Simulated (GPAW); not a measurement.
# HfBrN (Pmmn): the Br K absorption edge

What does one-electron theory with a core hole give for the Br K edge of HfBrN (Pmmn)?

Main program and level: GPAW 26.7.0; X-ray absorption from dipole matrix elements to empty bands, plane-wave PAW LDA, without spin-orbit coupling.

### Step 1. Starting point

The structure is orthorhombic, space group Pmmn (No. 59). The conventional cell has a = 3.561 Å, b = 4.117 Å, c = 8.644 Å, α = 90.00°, β = 90.00°, γ = 90.00°. Nearest to Hf lie 4 N at 2.12 to 2.16 Å and 2 Br at 2.73 Å. Nearest to Br lie 2 Hf at 2.73 Å. Nearest to N lie 4 Hf at 2.12 to 2.16 Å. Farther neighbours and most contacts between anions are not listed.

As a file:

```cif
data_structure
_symmetry_space_group_name_H-M 'P 1'
_symmetry_Int_Tables_number 1
_cell_length_a 3.5609
_cell_length_b 4.1165
_cell_length_c 8.6440
_cell_angle_alpha 90.000
_cell_angle_beta 90.000
_cell_angle_gamma 90.000
_cell_volume 126.71
loop_
_atom_site_label
_atom_site_type_symbol
_atom_site_fract_x
_atom_site_fract_y
_atom_site_fract_z
_atom_site_occupancy
Hf1 Hf 0.50000 0.00000 0.90000 1
Hf2 Hf 0.00000 0.50000 0.10000 1
Br3 Br 0.00000 0.00000 0.66070 1
Br4 Br 0.50000 0.50000 0.33930 1
N5 N 0.00000 0.00000 0.04100 1
N6 N 0.50000 0.50000 0.95900 1
```

### Step 2. Ground state of the crystal

A plain self-consistent run shows whether there is a gap, which decides the set-up of the core-hole run.

scf.py reads:

```python
import numpy as np
from ase import Atoms
from ase.parallel import parprint, paropen
from gpaw import GPAW, PW, FermiDirac, Mixer, MixerDif, setup_paths
from gpaw.test import gen
setup_paths.insert(0, '.')
gen('Br', name='nch1s', xcname='LDA', corehole=(1, 0, 0), write_xml=True)
from gpaw.mpi import world
world.barrier()

atoms = Atoms('Hf2Br2N2',
    cell=[[3.5609, 0, 0],
     [0, 4.1165, 0],
     [0, 0, 8.644]],
    scaled_positions=[[0.5, 0, 0.9],
     [0, 0.5, 0.1],
     [0, 0, 0.6607],
     [0.5, 0.5, 0.3393],
     [0, 0, 0.041],
     [0.5, 0.5, 0.959]],
    pbc=True)
atoms.calc = calc = GPAW(legacy_gpaw=True, mode=PW(500, force_complex_dtype=True), xc='LDA', setups={2: 'nch1s'},
    kpts={'size': (7, 6, 3), 'gamma': True}, occupations=FermiDirac(0.05),
    charge=0, mixer=Mixer(0.1, 5, 50), maxiter=150,
    convergence={'density': 0.0001, 'eigenstates': 1e-6}, txt='scf.txt')
energy = atoms.get_potential_energy() + calc.get_reference_energy()
ef = calc.get_fermi_level()
out = dict(energy=energy, fermi=ef, forces=atoms.get_forces().tolist())
parprint(f'all-electron energy {energy:.4f} eV, Fermi level {ef:.4f} eV')
ev = np.array([[calc.get_eigenvalues(k, s) for k in range(len(calc.get_ibz_k_points()))] for s in range(calc.get_number_of_spins())])
out['homo'], out['lumo'], out['counts'] = ev[ev < ef].max(), ev[ev > ef].min(), sorted(set((ev < ef).sum((0, 2)).tolist()))
out['filled'] = (ev[:, 0] < ef).sum(1).tolist()
import json
with paropen('out.json', 'w') as f:
    json.dump(out, f)
```

On the command line:

```console
> OMP_NUM_THREADS=1 mpirun -n 2 gpaw python scf.py
```

Numbers of over 12 decimals in the logs are rounded to 6 here.

What it wrote:

```text
Input parameters:
  convergence: {density: 0.0001,
                eigenstates: 1e-06}
  kpts: {gamma: True,
         size: (7, 6, 3)}
  maxiter: 150
  mixer: {backend: pulay,
          beta: 0.1,
          method: separate,
          nmaxold: 5,
          weight: 50}
  mode: {ecut: 500.0,
         force_complex_dtype: True,
         name: pw}
  occupations: {fixmagmom: False,
                name: fermi-dirac,
                width: 0.05}
  setups: {2: nch1s}

Initialize ...

[... PAW data sets ...]

Reference energy: -963849.494632  # eV

Spin-paired calculation

[... convergence settings ...]
Symmetries present (total): 4
  [... symmetry matrices ...]

126 k-points: 7 x 6 x 3 Monkhorst-Pack grid + [0.000000,1/12,0.000000]
32 k-points in the irreducible part of the Brillouin zone
       k-points in crystal coordinates                weights
   0:     0.00000000    0.00000000    0.00000000          1/126
   1:     0.00000000    0.00000000    0.33333333          2/126
   2:     0.00000000    0.16666667    0.00000000          2/126
   3:     0.00000000    0.16666667    0.33333333          4/126
   4:     0.00000000    0.33333333    0.00000000          2/126
   5:     0.00000000    0.33333333    0.33333333          4/126
   6:     0.00000000    0.50000000    0.00000000          1/126
   7:     0.00000000    0.50000000    0.33333333          2/126
   8:     0.14285714    0.00000000    0.00000000          2/126
   9:     0.14285714    0.00000000    0.33333333          4/126
          ...
  31:     0.42857143    0.50000000    0.33333333          4/126

Wave functions: Plane wave expansion
  Cutoff energy: 500.000 eV
  Number of coefficients (min, max): 3184, 3233
  Pulay-stress correction: 0.000000 eV/Ang^3 (de/decut=0.000000)
  Using FFTW library
  Wavefunction extrapolation:
    Improved wavefunction reuse through dual PAW basis

Occupation numbers: Fermi-Dirac:
  width: 0.0500  # eV

Eigensolver
   Davidson(niter=2)

Densities:
  Coarse grid: 20*24*45 grid
  Fine grid: 40*48*90 grid
  Total Charge: 0.000000

Density mixing:
  Method: separate
  Backend: pulay
  Linear mixing parameter: 0.1
  old densities: 5
  Width of damping distribution: 1.1
  Damping of long wavelength oscillations: 50

[... Hamiltonian set-up ...]
Number of atoms: 6
Number of atomic orbitals: 42
Number of bands in calculation: 33
Number of valence electrons: 48
Bands to converge: occupied

... initialized

Initializing position-dependent things.

Density initialized from atomic densities
Creating initial wave functions:
  33 bands from LCAO basis set

Positions:
   0 Hf     1.780450    0.000000    7.779600    ( 0.0000,  0.0000,  0.0000)
   1 Hf     0.000000    2.058250    0.864400    ( 0.0000,  0.0000,  0.0000)
   2 Br     0.000000    0.000000    5.711091    ( 0.0000,  0.0000,  0.0000)
   3 Br     1.780450    2.058250    2.932909    ( 0.0000,  0.0000,  0.0000)
   4 N      0.000000    0.000000    0.354404    ( 0.0000,  0.0000,  0.0000)
   5 N      1.780450    2.058250    8.289596    ( 0.0000,  0.0000,  0.0000)

Unit cell:
           periodic     x           y           z      points  spacing
  1. axis:    yes    3.560900    0.000000    0.000000    20     0.1780
  2. axis:    yes    0.000000    4.116500    0.000000    24     0.1715
  3. axis:    yes    0.000000    0.000000    8.644000    45     0.1921

  Lengths:   3.560900   4.116500   8.644000
  Angles:   90.000000  90.000000  90.000000

Effective grid spacing dv^(1/3) = 0.1804

iter:   1   -54.492211
iter:   2   -51.110415   -0.62  -0.94
iter:   3   -48.496901   -0.03  -1.04
iter:   4   -48.746322   -1.51  -1.41
iter:   5   -48.546512   -2.01  -1.40
iter:   6   -48.636547   -0.75  -1.61
iter:   7   -48.412129   -1.71  -1.78
iter:   8   -48.425577   -2.51  -2.37
iter:   9   -48.410805c  -3.03  -2.35
iter:  10   -48.410127c  -2.77  -2.77
iter:  11   -48.409484c  -4.40  -2.94
iter:  12   -48.409525c  -4.78  -3.31
iter:  13   -48.409543c  -4.15  -3.37
iter:  14   -48.409464c  -5.72  -3.50
iter:  15   -48.409456c  -5.98  -3.89
iter:  16   -48.409454c  -6.02c -4.12c

Converged after 16 iterations.

Dipole moment: (-0.000000, -0.000000, -0.000024) |e|*Ang

Energy contributions relative to reference atoms: (reference = -963849.494632)

Kinetic:        +30.889345
Potential:      -35.769044
External:        +0.000000
XC:             -42.712474
Entropy (-ST):   -0.000000
Local:           -0.817281
SIC:             +0.000000
--------------------------
Free energy:    -48.409454
Extrapolated:   -48.409454

Showing only first 2 kpts
 Kpt  Band  Eigenvalues  Occupancy
  0    22      3.56619    2.00000
  0    23      4.19246    2.00000
  0    24      6.11153    0.00000
  0    25      7.01634    0.00000

  1    22      3.45398    2.00000
  1    23      4.18427    2.00000
  1    24      6.11169    0.00000
  1    25      6.96099    0.00000

Fermi level: 5.14709

Gap: 1.919 eV
Transition (v -> c):
  (s=0, k=0, n=23, [0.00, 0.00, 0.00]) -> (s=0, k=0, n=24, [0.00, 0.00, 0.00])
No difference between direct/indirect transitions

Forces in eV/Ang:
  0 Hf    0.00000    0.00000    0.49586
  1 Hf    0.00000    0.00000   -0.49585
  2 Br    0.00000    0.00000    0.31606
  3 Br    0.00000    0.00000   -0.31638
  4 N     0.00000    0.00000   -0.56955
  5 N     0.00000    0.00000    0.57036
Scalar-relativistic atomic LDA calculation for Br (Bromine, Z=35)
Core hole in 1s state (1s occupation: 2.0)
600 radial gridpoints.
|------------------------------------------------|
|------------------------------------------------|
[... the atom generator's iteration count ...]

Energy contributions:
-------------------------
Kinetic:    +2656.436810
XC:           -88.730960
Potential:  -5170.018878
-------------------------
Total:      -2602.313029

state      eigenvalue         ekin         rmax
-----------------------------------------------
1s^2.0 :  -488.260261   622.796606        0.028
2s^2.0 :   -63.564349   121.903013        0.160
2p^6.0 :   -56.150402   118.652045        0.127
3s^2.0 :    -8.711896    29.180009        0.485
3p^6.0 :    -6.365813    26.544782        0.481
3d^10.0:    -2.462203    21.474651        0.430
4s^2.0 :    -0.746223     4.366901        1.412
4p^5.0 :    -0.294109     2.803255        1.660
-----------------------------------------------
(units: Bohr and Hartree)

Generating PAW setup
Kinetic energy of the core from tauc = 2668.393520
Cutoffs:
rc(s)=2.100
rc(p)=2.100
rc(d)=2.100
rc(vbar)=1.890
rc(comp)=2.100
rc(nct)=2.100

Kinetic energy of the core states: 2633.686733
Charge: 0.0
Core electrons: 28.0
Valence electrons: 7.0
Pseudo-core charge: 0.342802
Shape function alpha=2.268
Pseudo-electron charge 7.950439
state    eigenvalue         norm
--------------------------------
4s(2) :    -0.746223     1.280310
*s    :     0.253777
4p(5) :    -0.294109     1.009404
*p    :     0.705891
*d    :     0.000000
--------------------------------

Diagonalizing with gridspacing h=0.050

state   all-electron     PAW
-------------------------------
4s:      -0.746223    -0.746605
4p:      -0.294109    -0.294500
*d:                    0.043415
*f:                    0.075014
-------------------------------
all-electron energy -963897.9041 eV, Fermi level 5.1471 eV
```

Run time: 29 s. Hardware: 2 MPI ranks of Arm Neoverse V2, shared host; peak memory 0.25 GiB; 58 s of CPU time.

The mesh shows a gap of 1.92 eV, so the hole is first treated in a charged cell, without the excited electron.

### Step 3. Supercell without a hole, the energy reference

The photon energy needs a difference of total energies, so the cell and mesh of the coming hole run are first run without a hole.

Changes to scf.py since step 2:

```diff
@@ -10,15 +10,21 @@
 
-atoms = Atoms('Hf2Br2N2',
-    cell=[[3.5609, 0, 0],
-     [0, 4.1165, 0],
-     [0, 0, 8.644]],
-    scaled_positions=[[0.5, 0, 0.9],
-     [0, 0.5, 0.1],
-     [0, 0, 0.6607],
-     [0.5, 0.5, 0.3393],
-     [0, 0, 0.041],
-     [0.5, 0.5, 0.959]],
+atoms = Atoms('Hf4Br4N4',
+    cell=[[-3.5609, 4.1165, 0],
+     [-3.5609, -4.1165, 0],
+     [3.5609, 0, 8.644]],
+    scaled_positions=[[0.2, 0.2, 0.9],
+     [0.7, 0.7, 0.9],
+     [0.3, 0.8, 0.1],
+     [0.8, 0.3, 0.1],
+     [0.33035, 0.33035, 0.6607],
+     [0.83035, 0.83035, 0.6607],
+     [0.16965, 0.66965, 0.3393],
+     [0.66965, 0.16965, 0.3393],
+     [0.0205, 0.0205, 0.041],
+     [0.5205, 0.5205, 0.041],
+     [0.4795, 0.9795, 0.959],
+     [0.9795, 0.4795, 0.959]],
     pbc=True)
-atoms.calc = calc = GPAW(legacy_gpaw=True, mode=PW(500, force_complex_dtype=True), xc='LDA', setups={2: 'nch1s'},
-    kpts={'size': (7, 6, 3), 'gamma': True}, occupations=FermiDirac(0.05),
+atoms.calc = calc = GPAW(legacy_gpaw=True, mode=PW(500, force_complex_dtype=True), xc='LDA', setups={4: 'nch1s'},
+    kpts={'size': (3, 3, 3), 'gamma': True}, occupations=FermiDirac(0.02),
     charge=0, mixer=Mixer(0.1, 5, 50), maxiter=150,
```

What it wrote:

```text
Input parameters:
  convergence: {density: 0.0001,
                eigenstates: 1e-06}
  kpts: {gamma: True,
         size: (3, 3, 3)}
  maxiter: 150
  mixer: {backend: pulay,
          beta: 0.1,
          method: separate,
          nmaxold: 5,
          weight: 50}
  mode: {ecut: 500.0,
         force_complex_dtype: True,
         name: pw}
  occupations: {fixmagmom: False,
                name: fermi-dirac,
[...]
<dir> UserWarning: Initial realspace grid (30,30,49) inconsistent with symmetries.
  warnings.warn(
<dir> UserWarning: Using symmetrized grid: (49,49,49).

  warnings.warn('Using symmetrized grid: ({},{},{}).\n'.format(*N_c))
<dir> UserWarning: Initial realspace grid (30,30,49) inconsistent with symmetries.
  warnings.warn(
<dir> UserWarning: Using symmetrized grid: (49,49,49).

  warnings.warn('Using symmetrized grid: ({},{},{}).\n'.format(*N_c))
all-electron energy -1927795.7809 eV, Fermi level 5.6685 eV
[key lines of the parts left out:]
Converged after 18 iterations.
Dipole moment: (-0.000002, -0.000000, 0.000003) |e|*Ang
Free energy:    -96.791602
Fermi level: 5.66853
```

Wall time 92 s (2 MPI ranks); peak memory 0.42 GiB.

Reference energy: -1927795.781 eV with the cores included.

(Continued in part 2 of 2.)

[Banner, clock and machine lines of the logs are left out without a mark of their own.]

[Logs are printed without paths, hosts, clocks, repeated set-up lines and the standing remarks that a program may print on its own settings, such as how far it seeks lower states.]

[Hosts, paths, dates, database ids (printed as entryN), source tags and the programs' standing remarks are cut or masked in the printed files.]

[Lists of maxima count a maximum above −3 eV only where it reaches 4 % of the highest in the window and stands out from its surroundings by 2 % of it (1.5 % where it reaches 55 %); shoulders and weaker maxima are passed over, and of the rest the first, up to two pre-edge ones and the few strongest are named.]
